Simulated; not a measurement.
# KPF6 (R-3): V_F, q = 0, part 2 of 2

Wanted: the geometry of V_F at charge 0 in KPF6 (R-3), and the states that it brings. We take a cell of 64 host atoms with 1 F taken out.

Plane-wave PAW DFT, PBEsol; relaxation and single points of a defect supercell.

So far: The structure; Geometry, PBEsol.

### 3. Single point on the relaxed structure

Level of this step: plane-wave PAW DFT, PBEsol; single point of a neutral defect supercell on the structure relaxed with PBEsol.

This run also reports how far each state near the gap is spread, and the spin density at the nuclei.

Contents of q0_M1.point/input.yaml:

```yaml
crystal:
  checkpoint: "../q0_M1.relax_smeared.run"
  host: checkpoint
basis:
  ecutwfc: 340
  xc_grid: 2
hamiltonian:
  xc: pbesol
kpoints:
  mp_grid: { grid: [1, 1, 1] }
magnetization:
  spin_polarized: true
  initial_magnetization: 1
  spin_locking: { lock_magnetization: hard }
scf:
  occupations: { method: fermi_dirac, width: 0.01 }
  max_iter: 80
output:
  forces: true
  eigenvalues: true
  charged_corrections:
    epsilon: [1.88, 1.88, 1.92]
    static_epsilon: [7.64, 7.64, 5.17]
    defect_position: [0.624498, 0.462515, 0.61342]
  eigenstates: { localisation: true }
  populations: true
  efg: {}
  band_densities: [{ bands: [v1, v1] }, { bands: [c1, c1] }]
  write_density: true
  write_potential: true
  volumetric_format: npy
  elf: true
checkpoint:
  read: "../q0_M1.relax_smeared.run"
  write: "../q0_M1.point.run"
  compress: false
  write_wavefunctions: false
  write_every: 100000
```

Launch:

```console
> dft run input.yaml --threads 4 --pin off --max-ram 7536MiB --backend cpu --events-out ev --progress --plain --runs-dir out
```

Numbers of over 12 decimals in the logs are rounded to 6 here.

What it wrote:

```text
[...]
crystal.checkpoint: the structure is that of <dir>, a `relax` run, at its step 10: its result, under pbesol at a charge of 0 e; 63 atoms read, 0 with a starting moment; crystal.structure_sha256 for this input is
[...]
Crystal: 63 atoms, lattice volume = 872.245 Å³
Basis set: ecut = 340 eV, 12393 PW (Γ), exchange–correlation on 120×120×120 points (8 copies of the dense FFT grid, shifted against one another)
Bands: 284, of which v1, the nominal top of the filled ones, is band 221 counted from 1 (220 counted from 0)
Symmetry: 1 space group operations
[...]
k-points: 1
[...]
Stability of the state it starts from, as read at its close in the collinear treatment: not read negative (Ritz values of 1 − χ₀K, real part plus size of imaginary part, from 1.0 to 1.3, by its mixing steps under no symmetry); [...]
Starting moments: Σ|m| = 1 μB on 63 of 63 sites; this step starts from the density that it was given
[...]
SCF iter   1: F=—  HF=-55706.994996 eV  |F-HF|=—  |Δ(HF+E_count)|=         —  Δρ=1.08e-6 (↑9.95e-7 ↓1.08e-6)  dr2=3.48e-8  dr2_m=1.22e-10  M=1.000 μB ∫|m|=1.048 μB  β_m=0.30  ethr=2.50e-11  ⟨swp⟩=5.0  Hψ=1392  notcnv=0
[...]
SCF iter   2: F=-55706.994996 eV  HF=-55706.994996 eV  |F-HF|=2.18e-10  |Δ(HF+E_count)|=  7.79e-10  Δρ=5.70e-7 (↑5.44e-7 ↓5.70e-7)  dr2=1.58e-8  dr2_m=4.60e-11  M=1.000 μB ∫|m|=1.048 μB  ethr=7.90e-12  ⟨swp⟩=8.5  Hψ=2812  notcnv=0
SCF 1 converged in 2 iterations: F = -55706.994996 eV  dr2 = 1.58e-8
[...]
SCF converged after 2 iterations
[...]
Magnetization: 1.0000 μB (221.0000 up, 220.0000 down)
Absolute magnetization: 1.0556 μB (∫|ρ↑−ρ↓|, with the PAW one-centre terms)
[...]
Per-site moments (μB) at R_I (Å): [(0.000562844, 1.164380), (1.9879030399297748e-5, 0.669593), (1.050361563718969e-5, 0.671908), [... 60 left out ...]
Free energy (F): -55706.994996 eV
[...]
Internal energy: -55706.994996 eV  (E = F + TS)
E sigma→0 (E₀):  -55706.994996 eV
Fermi energy:    5.043493 (↑ 5.983944, ↓ 3.132914) eV
[...]
--- Forces (eV/Å), atoms counted from 1 ---
  atom   1  K      0.00169954     0.00091631     0.00260224
  atom   2  P     -0.00557393     0.00108761    -0.00500724
  [... 11 atoms left out ...]
  atom  14  F     -0.00208426    -0.00082467    -0.00067483
  [... 8 atoms left out ...]
  atom  23  F      0.00063149     0.00010199    -0.00021205
  [... 8 atoms left out ...]
  atom  32  F     -0.00016813     0.00005307     0.00079202
  [... 4 atoms left out ...]
  atom  37  F      0.00061241     0.00122624    -0.00042865
  [... 3 atoms left out ...]
  atom  41  K     -0.00047357    -0.00112937    -0.00296395
  [... 2 atoms left out ...]
  atom  44  F     -0.00085995     0.00052064    -0.00068516
  atom  45  F     -0.00010555     0.00122211     0.00124405
  [... 5 atoms left out ...]
  atom  51  F     -0.00095641     0.00033137     0.00071167
  [... 4 atoms left out ...]
  atom  56  K     -0.00173052    -0.00037528    -0.00221418
  atom  57  P      0.00294407    -0.00033124    -0.00013808
  [... 6 atoms left out ...]
  max |Σ_I F_I| component: 4.07e-5 eV/Å
--- PAW observables at the nuclei: V_zz in 10²¹ V/m², potentials from the cell's mean, atoms counted from 1 ---
  [... 26 lines on atoms farther from the defect left out ...]
  atom  14  F  V_zz =   +16.234843   η = 0.1457   by run symmetry: allowed
            electrostatic potential = -733.190390 V   contact ρ = 3110.936709 e/Å³   contact ρ_s (e/Å³): all electrons +0.818365, valence +1.020410
  [... 16 lines on atoms farther from the defect left out ...]
  atom  23  F  V_zz =   +18.353330   η = 0.0750   by run symmetry: allowed
[...]
atom  32  F  V_zz =   +16.166480   η = 0.1758   by run symmetry: allowed
[...]
atom  37  F  V_zz =   +16.231386   η = 0.1560   by run symmetry: allowed
[...]
atom  41  K  V_zz =    +0.466221   η = 0.4581   by run symmetry: allowed
[...]
atom  44  F  V_zz =   +18.329849   η = 0.0741   by run symmetry: allowed
[...]
atom  45  F  V_zz =   +18.287576   η = 0.0759   by run symmetry: allowed
[...]
atom  51  F  V_zz =   +16.183019   η = 0.1662   by run symmetry: allowed
[...]
atom  56  K  V_zz =    +0.621631   η = 0.2855   by run symmetry: allowed
[...]
atom  57  P  V_zz =    -5.398036   η = 0.0199   by run symmetry: allowed
[...]
--- Band table (eV) ---
[...]
--- Löwdin populations: 63 sites ---
  site symbol       q [e]    m [muB]
     0      K      8.1658     0.0103
     1      P      2.5894     0.0002
  [... 11 atoms left out ...]
    13      F      7.4722     0.0717
  [... 8 atoms left out ...]
    22      F      7.4557     0.0006
  [... 8 atoms left out ...]
    31      F      7.4695     0.0741
  [... 4 atoms left out ...]
    36      F      7.4716     0.0720
  [... 3 atoms left out ...]
    40      K      8.1580     0.0056
  [... 2 atoms left out ...]
    43      F      7.4692     0.0004
    44      F      7.4698     0.0004
  [... 5 atoms left out ...]
    50      F      7.4697     0.0743
  [... 4 atoms left out ...]
    55      K      8.1659     0.0114
    56      P      3.0712     0.6121
  [... 6 atoms left out ...]
  spilling = 0.008237 (of n_electrons = 441.000000)
--- Band densities, each state counted as filled ---
  window                                       electrons  max residual (eV)  cut levels
  bands: [v1, v1]                    1.000000 + 1.000000             4.5e-5           0
  bands: [c1, c1]                    1.000000 + 1.000000             1.9e-5           0
```

Wall time 7.7 s (4 threads of Intel Xeon 6975P-C (Granite Rapids), shared host); peak memory 1.4 GiB; 28 s of CPU time.

From eigenstates.tsv, first k-point; energies on the run's zero. The participation number counts the atoms that a state is spread over, of 63; bands count from 0.

| spin | band | energy (eV) | occupation | participation | largest share on | share |
| --- | --- | --- | --- | --- | --- | --- |
| down | 214 | 0.106 | 1.00 | 25.5 | F35 | 0.08 |
| down | 215 | 0.123 | 1.00 | 26.5 | F40 | 0.07 |
| down | 216 | 0.203 | 1.00 | 25.1 | F13 | 0.06 |
| down | 217 | 0.206 | 1.00 | 24.9 | F59 | 0.06 |
| down | 218 | 0.263 | 1.00 | 11.2 | F32 | 0.15 |
| down | 219 | 0.374 | 1.00 | 36.3 | F51 | 0.06 |
| down | 220 | 5.891 | 0.00 | 4.1 | P57 | 0.44 |
| down | 221 | 7.844 | 0.00 | 59.5 | P57 | 0.03 |
| down | 222 | 9.260 | 0.00 | 29.3 | P18 | 0.09 |
| down | 223 | 9.289 | 0.00 | 27.6 | P49 | 0.08 |
| down | 224 | 9.396 | 0.00 | 18.4 | P2 | 0.16 |
| up | 215 | 0.116 | 1.00 | 31.7 | F59 | 0.05 |
| up | 216 | 0.200 | 1.00 | 23.9 | F13 | 0.06 |
| up | 217 | 0.205 | 1.00 | 25.5 | F60 | 0.05 |
| up | 218 | 0.212 | 1.00 | 16.9 | F32 | 0.11 |
| up | 219 | 0.361 | 1.00 | 45.2 | F54 | 0.03 |
| up | 220 | 4.196 | 1.00 | 3.6 | P57 | 0.48 |
| up | 221 | 7.772 | 0.00 | 60.4 | P18 | 0.02 |
| up | 222 | 9.251 | 0.00 | 31.6 | P18 | 0.09 |
| up | 223 | 9.287 | 0.00 | 27.6 | P49 | 0.08 |
| up | 224 | 9.384 | 0.00 | 19.6 | P2 | 0.15 |
| up | 225 | 9.502 | 0.00 | 37.1 | P42 | 0.09 |

Under PBEsol at the zone centre alone, the highest filled state is spin up, spread over 4 of 63 atoms, and the lowest empty one, 1.70 eV above it, is spin down, spread over 4 of 63 atoms.

Valence electrons by atom (Löwdin), nearest atoms first, with the excess over far atoms of the same element, which can also hold differences between inequivalent host sites (the log counts sites from 0):

| atom | distance from the centre (Å) | electrons | excess |
| --- | --- | --- | --- |
| P57 | 1.65 | 3.071 | 0.482 |
| F51 | 2.24 | 7.470 | 0.005 |
| F32 | 2.24 | 7.470 | 0.004 |
| F37 | 2.43 | 7.472 | 0.006 |
| F14 | 2.44 | 7.472 | 0.007 |
| F45 | 2.77 | 7.470 | 0.005 |
| F44 | 2.79 | 7.469 | 0.004 |
| K56 | 2.94 | 8.166 | 0.006 |

The largest moments in the atoms' spheres: P57 0.14, F51 0.08, F32 0.08, F37 0.08, F14 0.08, F23 0.00 μB.

Isotropic hyperfine couplings from the contact spin densities (Fermi contact term with core polarisation, no dipolar part), the largest:

| atom | isotope | distance from the centre (Å) | contact spin density (e/Å³) | A (MHz) |
| --- | --- | --- | --- | --- |
| P57 | 31P | 1.65 | 14.6 | 3913.8 |
| F32 | 19F | 2.24 | 0.848 | 528.5 |
| F51 | 19F | 2.24 | 0.843 | 525.5 |
| F14 | 19F | 2.44 | 0.818 | 510.2 |
| F37 | 19F | 2.43 | 0.812 | 506.1 |
| F23 | 19F | 3.26 | 0.0537 | 33.5 |
| F44 | 19F | 2.79 | 0.0297 | 18.5 |
| F45 | 19F | 2.77 | 0.0265 | 16.5 |
| F36 | 19F | 3.33 | 0.0136 | 8.5 |
| F52 | 19F | 5.10 | 0.0134 | 8.4 |

Spin density in the ac plane at fractional y = 0.463, through the centre, with atoms of F and P within 0.45 Å of it.

Values in e/Å³, 13 rows by 16 columns, each cell a mean:
```
0.00 0.00 0.00 0.00 0.00 0.00 0.00 0.00 0.00 0.00 0.00 0.00 0.00 0.00 0.00 0.00
0.00 0.00 0.00 0.00 0.00 0.00 0.00 0.00 0.00 0.00 0.00 0.00 0.00 0.00 0.00 0.00
0.00 0.00 0.00 0.00 0.00 0.00 0.00 0.00 0.00 0.00 0.00 0.00 0.00 0.00 0.00 0.00
0.00 0.00 0.00 0.00 0.00 0.00 0.00 0.00 0.00 0.01 0.00 0.00 0.00 0.00 0.00 0.00
0.00 0.00 0.00 0.00 0.00 0.00 0.00 0.01 0.05 0.05 0.02 0.01 0.00 0.00 0.00 0.00
0.00 0.00 0.00 0.00 0.00 0.00 0.00 0.05 0.32 0.25 0.06 0.01 0.00 0.00 0.00 0.00
0.00 0.00 0.00 0.00 0.00 0.00 0.00 0.02 0.19 0.17 0.03 0.00 0.00 0.00 0.00 0.00
0.00 0.00 0.00 0.00 0.00 0.00 0.00 0.00 0.00 0.00 0.00 0.00 0.00 0.00 0.00 0.00
0.00 0.00 0.00 0.00 0.00 0.00 0.00 0.00 0.00 0.00 0.00 0.00 0.00 0.00 0.00 0.00
0.00 0.00 0.00 0.00 0.00 0.00 0.00 0.00 0.00 0.00 0.00 0.00 0.00 0.00 0.00 0.00
0.00 0.00 0.00 0.00 0.00 0.00 0.00 0.00 0.00 0.00 0.00 0.00 0.00 0.00 0.00 0.00
0.00 0.00 0.00 0.00 0.00 0.00 0.00 0.00 0.00 0.00 0.00 0.00 0.00 0.00 0.00 0.00
0.00 0.00 0.00 0.00 0.00 0.00 0.00 0.00 0.00 0.00 0.00 0.00 0.00 0.00 0.00 0.00
```
Columns run along a (9.7 Å), rows up along c (9.7 Å). Atoms in or near the plane, at fractional coordinates: F at (0.13, 0.12), F at (0.11, 0.62), P at (0.00, 0.00), P at (0.99, 0.50), F at (0.63, 0.10), P at (0.50, 0.99), P at (0.50, 0.50).

ELF in the ac plane at fractional y = 0.463, through the centre, with atoms of F and P within 0.45 Å of it. It is the smooth field of the valence electrons, not physical close to the nuclei.

Ten even steps from '_' (0.00) to '@' (0.98), each cell a mean:
```
::==--..____________..--::__::--..____________..::--..
++**==::______..::--------==##**==..______::==++++==--
==**++--..____::**##**==::==**##**--____..++####**--..
--++++--______--**####--..--**##**--____..++##%%**::__
..::..________..==++==..__::++++==..______--++**==..__
__________________....______....____________....______
__..==++++::__________________________________________
..++%%%%##**::________________..::--..________________
::####**%%##--______..____..==##%%##==______..::::..__
--##****%%##::__..::--::::==%%@@@@@@==____..--====--::
--######**--____::==++====++@@@@@@##::____::==******--
..----::..______..--==++==::++%%##==..____..--==++++..
--==::____________..::--....==++::____________..::::..
****--..________..::::--::==**==::________..::--------
++**==::______..==++++::::==****==..____..==****++::::
==++==..______::==**++....==****==..____..==####++....
::::..__________::----____::====::________::==++--____
____________________________..______________....______
____--++++--..__________________::----..______________
__--##%%%%**--________________==######==..____________
..++##**##%%++______________..**%%##%%##::____......__
::**##**##%%==____....::....--##**++%%##::__..::--::::
::**######++..____::--====--==########++..__..--==++==
__::--::::..______..--++++....======--..______::--==::
```
Columns run along a (9.7 Å), rows up along c (9.7 Å). Atoms in or near the plane, at fractional coordinates: F at (0.13, 0.12), F at (0.11, 0.62), P at (0.00, 0.00), P at (0.99, 0.50), F at (0.63, 0.10), P at (0.50, 0.99), P at (0.50, 0.50).

Valence density in the ac plane at fractional y = 0.463, through the centre, with atoms of F and P within 0.45 Å of it. It is the smooth field of the valence electrons, not physical close to the nuclei.

Values in units of 1e0 e/Å³, 13 rows by 16 columns, each cell a mean:
```
0.8 0.6 0.1 0.0 0.0 0.2 0.5 0.6 0.7 0.6 0.1 0.0 0.1 0.3 0.6 0.6
0.7 0.6 0.1 0.0 0.1 0.7 0.7 0.4 1.2 1.0 0.2 0.0 0.1 1.0 1.1 0.4
0.1 0.1 0.0 0.0 0.1 0.2 0.2 0.1 0.3 0.2 0.0 0.0 0.1 0.3 0.2 0.1
0.1 0.3 0.4 0.1 0.0 0.0 0.0 0.0 0.0 0.0 0.0 0.0 0.0 0.0 0.0 0.0
0.5 5.5 5.4 0.4 0.0 0.0 0.1 0.1 0.1 0.1 0.0 0.0 0.0 0.1 0.1 0.1
0.8 3.3 2.4 0.2 0.0 0.2 0.5 0.5 0.5 0.3 0.1 0.0 0.0 0.4 0.9 0.6
0.6 0.4 0.1 0.0 0.0 0.2 0.6 0.5 0.6 0.4 0.1 0.0 0.0 0.3 0.7 0.5
1.0 0.5 0.1 0.0 0.1 0.3 0.5 0.5 0.9 0.5 0.1 0.0 0.1 0.5 0.6 0.5
0.3 0.2 0.0 0.0 0.1 0.3 0.3 0.2 0.6 0.4 0.1 0.0 0.1 0.5 0.4 0.2
0.0 0.0 0.1 0.0 0.0 0.0 0.0 0.0 0.1 0.0 0.0 0.0 0.0 0.1 0.0 0.0
0.1 1.1 2.5 0.4 0.0 0.0 0.0 0.0 0.1 0.6 1.3 0.3 0.0 0.0 0.0 0.0
0.5 4.4 7.7 0.9 0.0 0.1 0.2 0.3 0.4 4.1 8.2 1.1 0.1 0.1 0.3 0.3
0.5 1.0 0.7 0.1 0.0 0.1 0.6 0.7 0.6 1.4 1.4 0.2 0.0 0.2 0.6 0.7
```
Columns run along a (9.7 Å), rows up along c (9.7 Å). Atoms in or near the plane, at fractional coordinates: F at (0.13, 0.12), F at (0.11, 0.62), P at (0.00, 0.00), P at (0.99, 0.50), F at (0.63, 0.10), P at (0.50, 0.99), P at (0.50, 0.50).

From the caveats of place-levels on the PBEsol run of this state at the zone centre alone, each cut to its opening words:

- charge 0 (1 μB): its only k-point is the zone centre, where a defect's energies can be off by tenths of an eV or more

### 4. Summary of results

| Item | Value |
| --- | --- |
| charge | 0 |
| total moment | 1.00 μB, locked in the input |
| energy gained in the first finished relaxation of this state as set up | 1.30 eV, from the randomly displaced start |
| largest displacement from the ideal sites | 0.17 Å |
| atoms nearest to the centre | P 1.65, F 2.24, F 2.24, F 2.43, F 2.44, F 2.77, F 2.79 Å |
| highest filled state at the first k-point | spin up, spread over 4 of 63 atoms |
| lowest empty state at the first k-point | 1.70 eV above it, spin down, spread over 4 of 63 atoms |
| largest contact hyperfine coupling | 3914 MHz (31P, P57) |

**Reading.** At charge 0 the cell relaxes by 1.30 eV from its start (a figure that depends in part on that start) in its first finished relaxation; after the last one (PBEsol) atoms stand up to 0.17 Å from the ideal sites; at the first k-point the highest filled state is spread over 4 of 63 atoms and the lowest empty one lies 1.70 eV above it. place-levels (PBEsol) holds charge 0 at 1 μB. The energy fell by 1.303 eV from the randomly displaced start; against the sites as typed, F45 ends farthest off, by 0.17 Å, once the mean shift is taken out. Keep in mind: sampling at the zone centre alone can move energies of charged and open-shell states by tenths of an eV or more in cells of this size; PBEsol makes the gap too small and tends to spread out bound carriers.

[Logs are printed without paths, hosts, clocks, repeated set-up lines and the standing remarks that a program may print on its own settings, such as how far it seeks lower states.]

[Hosts, paths, dates, database ids (printed as entryN), source tags and the programs' standing remarks are cut or masked in the printed files.]

[A defect's name tells the site on which it was built; relaxed atoms can leave that site.]

[For some hosts the program warned that the k-mesh of the response run may be too coarse for force constants and the static dielectric constant; such warnings are not shown here.]
